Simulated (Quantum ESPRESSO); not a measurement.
Entries from a set of simulations; values are calculated unless marked as measured.

## BN (F-43m): modes at Γ and the response to a field

It takes space group F-43m (No. 216, cubic). The conventional cell has a = 3.581 Å, b = 3.581 Å, c = 3.581 Å, α = 90.00°, β = 90.00°, γ = 90.00°. Nearest to B lie 4 N at 1.55 Å. N has 4 B at 1.55 Å nearest. Farther neighbours and most contacts between anions are not listed.

```
CELL_PARAMETERS angstrom
-1.79068 0.00000 1.79068
0.00000 1.79068 1.79068
-1.79068 1.79068 0.00000
ATOMIC_POSITIONS crystal
B 0.00000 0.00000 0.00000
N 0.75000 0.75000 0.75000
```

```yaml
method: DFT LDA, scalar-relativistic, plane waves, PseudoDojo norm-conserving pseudopotentials
program: Quantum ESPRESSO 7.5
settings_of_one_run: cutoff 92 Ry, 12×12×12 k-mesh, fixed occupations, response threshold 1.00e-18, field response on, q point (0, 0, 0)
notes: These are harmonic frequencies at zero temperature: anharmonic shifts and linewidths and thermal expansion are left out. The structure comes from a database and need not be the phase that is stable at ambient conditions.
volume_per_atom: 5.74 Å³
gap_on_the_k_mesh: 4.46 eV
highest_optical_zone_centre_mode_no_lo_to_term: 1069 cm⁻¹
highest_mode_moved_by_the_lo_to_term: 1301 cm⁻¹
mean_high_frequency_dielectric_constant: 4.51
largest_born_charge_in_size_third_of_the_trace: 1.88 e
mean_static_dielectric_constant: 6.68
imaginary_optical_modes_at_the_zone_centre_no_q_mesh_in_this_session: none
```

At the LDA level the optical modes of BN (F-43m) at the zone centre (no LO-TO term) lie at 1069 cm⁻¹. Along the directions run, the highest mode that the macroscopic field moves lies at 1301 cm⁻¹.

Measured cost of this study's runs, whether or not they are used above (LDA, BN, 2 atoms, cutoff 92 Ry), on shared hosts:

| program | run | k-mesh | hardware | runs | wall time |
| --- | --- | --- | --- | --- | --- |
| Quantum ESPRESSO's pw.x | SCF | 8×8×8 | 4 MPI ranks of Arm Neoverse V2 | 1 | 1.4 s |
| Quantum ESPRESSO's pw.x | SCF | 12×12×12 | 4 MPI ranks of Arm Neoverse V2 | 7 | 3.1 to 6.4 s each |
| Quantum ESPRESSO's ph.x | phonons by linear response | 12×12×12 | 4 MPI ranks of Arm Neoverse V2 | 6 | 25 to 58 s each |
| Quantum ESPRESSO's dynmat.x | zone-centre modes, IR and Raman | 12×12×12 | 1 thread of Arm Neoverse V2 | 3 | 0.46 to 0.47 s each |
| Quantum ESPRESSO's dynmat.x | zone-centre modes, IR and Raman (altered settings) | 12×12×12 | 1 thread of Arm Neoverse V2 | 1 | 0.46 s |

Each time is that of one step. Some steps read the files of earlier runs, which need not all be listed here.

[Host names and launcher messages were left out of these logs when they were recorded.]

[Logs are printed without paths, hosts, clocks, repeated set-up lines and the standing remarks that a program may print on its own settings, such as how far it seeks lower states.]

[Hosts, paths, dates, database ids (printed as entryN), source tags and the programs' standing remarks are cut or masked in the printed files.]
